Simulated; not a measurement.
# Charge state 0 of Ga_Mg in MgS (F-43m), part 2 of 2

Aim: the structure, spin and electronic states of Ga_Mg in MgS (F-43m) with charge 0. The model is a cell of 54 host atoms with 1 Mg taken out and 1 Ga put in.

Plane-wave PAW DFT, r2SCAN; relaxation and single points of a defect supercell.

So far: The starting structure; Geometry, r2SCAN.

**3. Single point**

Level of this step: plane-wave PAW DFT, r2SCAN; single point of a neutral defect supercell on the structure relaxed with r2SCAN; PAW set soft_1.

Defect states can disperse in a cell of this size, so the energy is taken again at a 2×2×2 shifted mesh, on the relaxed structure. This run also reports how far each state near the gap is spread, and the spin density at the nuclei.

The sampling is now a 2×2×2 shifted mesh.

Contents of q0_M1.point/input.yaml:

```yaml
crystal:
  checkpoint: "../q0_M1.relax.run"
  host: checkpoint
basis:
  ecutwfc: 500
  xc_grid: 2
hamiltonian:
  xc: r2scan
  pseudopotentials: { kind: paw, paw: { folder: soft_1 } }
kpoints:
  mp_grid: { grid: [2, 2, 2], shift: [0.5, 0.5, 0.5] }
magnetization:
  spin_polarized: true
  initial_magnetization: 1
  spin_locking: { lock_magnetization: hard }
scf:
  occupations: { method: fermi_dirac, width: 0.01 }
  max_iter: 100
output:
  forces: true
  eigenvalues: true
  charged_corrections:
    epsilon: 4.14
    static_epsilon: 6.73
    defect_position: [0.333333, 0.666667, 0.666667]
  eigenstates: { localisation: true }
  populations: true
  efg: {}
  band_densities: [{ bands: [v1, v1] }, { bands: [c1, c1] }]
  write_density: true
  write_potential: true
  volumetric_format: npy
checkpoint:
  read: "../q0_M1.relax.run"
  write: "../q0_M1.point.run"
  compress: false
  write_wavefunctions: false
  write_every: 100000
```

Started as:

```console
> dft run input.yaml --threads 4 --pin off --max-ram 15073MiB --backend cpu --events-out ev --progress --plain --runs-dir out
```

Numbers of over 12 decimals in the logs are rounded to 6 here.

The program printed:

```text
[...]
crystal.checkpoint: the structure is that of <dir>, a `relax` run, at its step 4: its result, under r2scan at a charge of 0 e; 54 atoms read, 0 with a starting moment; crystal.structure_sha256 for this input is
[...]
Crystal: 54 atoms, lattice volume = 1226.153 Å³
Basis set: ecut = 500 eV, 30923 PW (Γ), exchange–correlation on 180×180×180 points (8 copies of the dense FFT grid, shifted against one another)
Bands: 272, of which v1, the nominal top of the filled ones, is band 218 counted from 1 (217 counted from 0)
Symmetry: 1 space group operations
[...]
k-points: 4 of 8 (time reversal used)
[...]
Stability of the state it starts from, as read at its close in the collinear treatment: not read, because the mixer in use, unlike msr1, does not test its closes by its own steps (another_mixer); its run was given moments
Starting moments: Σ|m| = 1 μB on 54 of 54 sites; this step starts from the density that it was given
[...]
SCF iter  11: F=-78419.363868 eV  HF=-78419.363868 eV  |F-HF|=8.77e-9  |Δ(HF+E_count)|=   3.47e-8  Δρ=3.82e-7 (↑3.82e-7 ↓3.74e-7)  dr2=4.68e-9  dr2_τ=7.32e-11  dr2_m=3.19e-10  M=1.000 μB ∫|m|=1.221 μB  ethr=1.13e-11  ⟨swp⟩=9.0  Hψ=12864  notcnv=0
SCF 1 converged in 11 iterations: F = -78419.363868 eV  dr2 = 4.68e-9
[...]
this state was not tested for a lower state beside it, because the mixer in use, unlike msr1, does not test its closes by its own steps (another_mixer; see scf.mixing.algorithm and scf.lower_state_search)
SCF converged after 11 iterations
Magnetization: 1.0000 μB (218.0000 up, 217.0000 down)
Absolute magnetization: 1.1318 μB (∫|ρ↑−ρ↓|, with the PAW one-centre terms)
[...]
Per-site moments (μB) at R_I (Å): [(1.6243698438588503e-5, 1.010890), (0.000101439, 1.011264), (1.5635027235717315e-5, 1.011264), [... 51 left out ...]
Free energy (F): -78419.363868 eV
[...]
Internal energy: -78419.363868 eV  (E = F + TS)
E sigma→0 (E₀):  -78419.363868 eV
Fermi energy:    6.323543 (↑ 6.728763, ↓ 4.666277) eV
[...]
--- Forces (eV/Å), atoms counted from 1 ---
  atom   1  Mg     0.00438541     0.01134504     0.00866433
  atom   2  S     -0.00523313    -0.00310940    -0.00951640
  [... 15 atoms left out ...]
  atom  18  S      0.03907832    -0.10374183    -0.10066401
  [... 4 atoms left out ...]
  atom  23  Mg    -0.01554898     0.03184945    -0.01947726
  [... 5 atoms left out ...]
  atom  29  Mg     0.01367311     0.02105555     0.00981303
  atom  30  S     -0.10147332     0.04397992    -0.10230460
  atom  31  Mg    -0.00731401    -0.01777059     0.02857954
  [... 1 atom left out ...]
  atom  33  Mg     0.00709531     0.00543273     0.01128792
  atom  34  S     -0.08306145    -0.08896561     0.01888529
  atom  35  Ga     0.02664941     0.02730543     0.04534725
  atom  36  S      0.07005055     0.07777865     0.07589655
  [... 16 atoms left out ...]
  atom  53  Mg     0.03325142    -0.01160633    -0.01233371
  [... 1 atom left out ...]
  max |Σ_I F_I| component: 3.39e-2 eV/Å
--- PAW observables at the nuclei: V_zz in 10²¹ V/m², potentials from the cell's mean, atoms counted from 1 ---
  [... 34 lines on atoms farther from the defect left out ...]
  atom  18  S  V_zz =    +4.489679   η = 0.0113   by run symmetry: allowed
            electrostatic potential = -1630.256956 V   contact ρ = 19866.150872 e/Å³   contact ρ_s (e/Å³): all electrons +1.918493, valence +1.863012
  [... 8 lines on atoms farther from the defect left out ...]
  atom  23  Mg V_zz =    +0.112949   η = 0.1554   by run symmetry: allowed
[...]
atom  29  Mg V_zz =    +0.091077   η = 0.5721   by run symmetry: allowed
[...]
atom  30  S  V_zz =    +4.500913   η = 0.0106   by run symmetry: allowed
[...]
atom  31  Mg V_zz =    +0.099611   η = 0.3805   by run symmetry: allowed
[...]
atom  33  Mg V_zz =    -0.064119   η = 0.9180   by run symmetry: allowed
[...]
atom  34  S  V_zz =    +4.412927   η = 0.0085   by run symmetry: allowed
[...]
atom  35  Ga V_zz =    +0.227383   η = 0.5639   by run symmetry: allowed
[...]
atom  36  S  V_zz =    +4.675239   η = 0.0066   by run symmetry: allowed
[...]
atom  53  Mg V_zz =    +0.091811   η = 0.3671   by run symmetry: allowed
[...]
--- Band table (eV; the first three rows and the last of 8) ---
[...]
[... further k-points left out ...]
--- Löwdin populations: 54 sites ---
  site symbol       q [e]    m [muB]
     0     Mg      8.5653     0.0000
     1      S      7.3199     0.0002
  [... 15 atoms left out ...]
    17      S      6.9989     0.1200
  [... 4 atoms left out ...]
    22     Mg      8.5633     0.0019
  [... 5 atoms left out ...]
    28     Mg      8.5628     0.0015
    29      S      6.9989     0.1193
    30     Mg      8.5632     0.0019
  [... 1 atom left out ...]
    32     Mg      8.5627     0.0014
    33      S      7.0023     0.1217
    34     Ga     12.9335     0.4104
    35      S      6.9939     0.1020
  [... 16 atoms left out ...]
    52     Mg      8.5632     0.0018
  [... 1 atom left out ...]
  spilling = 0.007070 (of n_electrons = 435.000000)
--- Band densities, each state counted as filled ---
  window                                       electrons  max residual (eV)  cut levels
  bands: [v1, v1]                    1.000000 + 1.000000             3.8e-4           0
  bands: [c1, c1]                    1.000000 + 1.000000             3.5e-4           0
```

It took 7.4 min on 4 threads of Arm Neoverse V2, shared host; peak memory 8.4 GiB.

Under r2SCAN at a 2×2×2 shifted mesh the largest force component on this structure is 0.10 eV/Å, so it isn't at rest in these settings.

From eigenstates.tsv, first k-point; energies on the run's zero. The participation number counts the atoms that a state is spread over, of 54; bands count from 0.

```csv
spin,band,energy (eV),occupation,participation,largest share on,share
down,211,2.594,1.00,30.9,S14,0.05
down,212,2.595,1.00,30.9,S36,0.06
down,213,2.672,1.00,35.2,S44,0.04
down,214,2.672,1.00,35.3,S40,0.04
down,215,2.826,1.00,35.0,S36,0.04
down,216,2.826,1.00,35.0,S36,0.04
down,217,6.499,0.00,7.6,Ga35,0.29
down,218,7.474,0.00,51.5,Ga35,0.04
down,219,7.757,0.00,49.0,Ga35,0.05
down,220,7.763,0.00,50.1,Ga35,0.04
down,221,7.765,0.00,50.1,Ga35,0.04
up,212,2.584,1.00,30.3,S22,0.05
up,213,2.656,1.00,35.0,S8,0.04
up,214,2.656,1.00,35.1,S4,0.04
up,215,2.809,1.00,34.4,S2,0.04
up,216,2.809,1.00,34.5,S40,0.04
up,217,5.921,1.00,6.6,Ga35,0.31
up,218,7.432,0.00,52.6,Mg3,0.02
up,219,7.703,0.00,41.2,Ga35,0.08
up,220,7.719,0.00,44.7,Ga35,0.07
up,221,7.721,0.00,44.8,Ga35,0.07
up,222,8.136,0.00,44.5,Ga35,0.06
```

Under r2SCAN at the first k-point of a 2×2×2 shifted mesh, the highest filled state is spin up, spread over 7 of 54 atoms, and the lowest empty one, 0.58 eV above it, is spin down, spread over 8 of 54 atoms.

Valence electrons by atom (Löwdin), nearest atoms first, with the excess over far atoms of the same element, which can also hold differences between inequivalent host sites (the log counts sites from 0):

```csv
atom,distance from the centre (Å),electrons,excess
Ga35,0.04,12.934,-
S36,2.44,6.994,-0.324
S30,2.49,6.999,-0.319
S34,2.50,7.002,-0.316
S18,2.50,6.999,-0.319
Mg53,3.99,8.563,-0.002
Mg31,4.00,8.563,-0.003
Mg23,4.00,8.563,-0.002
```

The largest moments in the atoms' spheres: Ga35 0.24, S34 0.09, S18 0.09, S30 0.09, S36 0.08, S50 0.01 μB.

Isotropic hyperfine couplings from the contact spin densities (Fermi contact term with core polarisation, no dipolar part), the largest:

```csv
atom,isotope,distance from the centre (Å),contact spin density (e/Å³),A (MHz)
Ga35,69Ga,0.04,41.1,6550.9
S34,33S,2.50,1.93,98.3
S18,33S,2.50,1.92,97.6
S30,33S,2.49,1.92,97.5
S36,33S,2.44,1.67,84.9
S50,33S,6.17,0.168,8.5
S20,33S,6.17,0.166,8.5
S42,33S,6.17,0.164,8.3
S32,33S,6.16,0.138,7.0
S24,33S,6.16,0.135,6.9
```

Spin density in the ac plane at fractional y = 0.667, through the centre, with atoms of Mg and Ga within 0.45 Å of it.

Ten even steps from '0' (-0.28 e/Å³) to '9' (0.07 e/Å³), each cell a mean:
```
8877777777787888887777777777888888
8777777777777788888877777777888888
8778877777787778888887777777888888
8778887788788877888888778887888888
8788887888878888788888888888888888
7788887889988888877888888888888888
7778887899999888887778888888888888
8778887899506988888778788887778887
8777777889945998877777787777777777
7777777888999998887777777777777777
7777777888888888887777777777777777
7777777777777788777777777777777777
7777777777788888888777777777777777
7777777777778888888777777777777777
7777777777777777777777777777777777
7777777777787777888878887777777777
7777777777777888888888787777777777
7777777777788888888888888777777777
7777777777778888888888888887777777
7777777777778888888888888887777777
7777777777777888877777788888877777
7777777777778888887777777888888777
7777777777778888887777777788888887
8777777777777888877777777777888887
```
Columns run along a (12.0 Å), rows up along c (12.0 Å). Atoms in or near the plane, at fractional coordinates: Mg at (0.00, 0.00), Mg at (0.00, 0.33), Mg at (0.00, 0.67), Mg at (0.33, 0.00), Mg at (0.33, 0.33), Ga at (0.33, 0.67), Mg at (0.67, 0.00), Mg at (0.67, 0.33), Mg at (0.67, 0.67).

Valence density in the ac plane at fractional y = 0.667, through the centre, with atoms of Mg and Ga within 0.45 Å of it. It is the smooth field of the valence electrons, not physical close to the nuclei.

Values in e/Å³, 13 rows by 16 columns, each cell a mean:
```
 5  0  0  0  0  6  1  0  0  0  4  3  0  0  0  1
 0  0  0  0  0  0  0  0  0  0  0  0  0  0  0  0
 0  1  0  0  0  0  1  1  0  0  0  0  1  0  0  0
 2  0  0  0  2  4  0  0  0  0  4  1  0  0  0  3
10  0  0  0  2 17  2  0  0  0 10  5  0  0  0  5
 0  0  0  0  0  0  0  0  0  0  0  0  0  0  0  0
 0  1  0  0  0  0  0  0  0  0  0  0  1  0  0  0
 0  1  1  0  0  1  0  1  0  0  1  0  1  0  0  1
11  0  0  0  2 15  1  0  0  0 12  5  0  0  0  7
 1  0  0  0  0  1  1  0  0  0  1  1  0  0  0  0
 0  0  0  0  0  0  0  0  0  0  0  0  0  0  0  0
 0  1  1  0  0  0  1  1  0  0  0  0  1  0  0  0
 7  0  0  0  2 10  1  0  0  0 10  2  0  0  0  7
```
Columns run along a (12.0 Å), rows up along c (12.0 Å). Atoms in or near the plane, at fractional coordinates: Mg at (0.00, 0.00), Mg at (0.00, 0.33), Mg at (0.00, 0.67), Mg at (0.33, 0.00), Mg at (0.33, 0.33), Ga at (0.33, 0.67), Mg at (0.67, 0.00), Mg at (0.67, 0.33), Mg at (0.67, 0.67).

Electrostatic potential energy in the ac plane at fractional y = 0.667, through the centre, with atoms of Mg and Ga within 0.45 Å of it. With pseudopotentials it is smooth inside the atoms' cores, unlike the true potential.

Ten even steps from '0' (-71 eV) to '9' (8 eV), each cell a mean:
```
0168999998410489999986202799999973
7789999999876789999999866899999998
9999999999999999999999999999999999
9999999999999999999999999999999999
9988899999999988999999999888999999
9998889998899987899988999878999988
5899999988998999999974468999999853
0389999989999899999972005899999840
0168999998999989999986202799999973
7679999999889889999999867899999998
9999999999999999999999999999999999
9999999999999999999999999999999999
9988899999999988999999999888999999
9998789998899988899998999888999988
5899999986457999999974468999999853
0379999986001699999972005899999840
0168999998410489999996202799999973
7678999999976789999999866899999998
9999999999999999999999999999999999
9999999999999999999999999999999999
9988899999999988999999999888999999
9998789998899987899988999878999988
5899999986347999999974468999999853
0389999985002699999972005899999830
```
Columns run along a (12.0 Å; values clipped at the 3rd and 97th percentile), rows up along c (12.0 Å). Atoms in or near the plane, at fractional coordinates: Mg at (0.00, 0.00), Mg at (0.00, 0.33), Mg at (0.00, 0.67), Mg at (0.33, 0.00), Mg at (0.33, 0.33), Ga at (0.33, 0.67), Mg at (0.67, 0.00), Mg at (0.67, 0.33), Mg at (0.67, 0.67).

From the caveats of place-levels on the r2SCAN run of this state at a 2×2×2 shifted mesh, each cut to its opening words:

- charge 0 (1 μB): flagged: stability check not made

**4. Results**

- charge: 0
- total moment: 1.00 μB, locked in the input
- energy gained in the first finished relaxation of this state as set up: 0.50 eV, from the randomly displaced start
- largest displacement from the ideal sites: 0.05 Å
- neighbours of Ga35: S 2.48, S 2.48, S 2.48, S 2.49, Mg 3.98, Mg 3.98, Mg 3.98, Mg 4.02, Mg 4.02, Mg 4.02, Mg 4.03, Mg 4.03, Mg 4.03, Mg 4.03 Å
- move of Ga35 off its site: 0.04 Å
- highest filled state at the first k-point: spin up, spread over 7 of 54 atoms
- lowest empty state at the first k-point: 0.58 eV above it, spin down, spread over 8 of 54 atoms
- largest moment in an atom's sphere: 0.24 μB on Ga35
- largest contact hyperfine coupling: 6551 MHz (69Ga, Ga35)

What this shows: At charge 0 the cell relaxes by 0.50 eV from its start (a figure that depends in part on that start) in its first finished relaxation; after the last one (r2SCAN) atoms stand up to 0.05 Å from the ideal sites; at the first k-point the highest filled state is spread over 7 of 54 atoms and the lowest empty one lies 0.58 eV above it. place-levels (r2SCAN) holds charge 0 at 1 μB, and puts (+1/0) at 3.33 eV above the valence top, with a gap of 4.14 eV. The energy fell by 0.503 eV from the randomly displaced start; against the sites as typed, S34 ends farthest off, by 0.05 Å, once the mean shift is taken out. What this leaves open: r2SCAN makes the gap too small and tends to spread out bound carriers; force components of up to 0.10 eV/Å remain in a run at the final settings.

[Logs are printed without paths, hosts, clocks, repeated set-up lines and the standing remarks that a program may print on its own settings, such as how far it seeks lower states.]

[Hosts, paths, dates, database ids (printed as entryN), source tags and the programs' standing remarks are cut or masked in the printed files.]

[A defect's name tells the site on which it was built; relaxed atoms can leave that site.]

[For some hosts the program warned that the k-mesh of the response run may be too coarse for force constants and the static dielectric constant; such warnings are not shown here.]
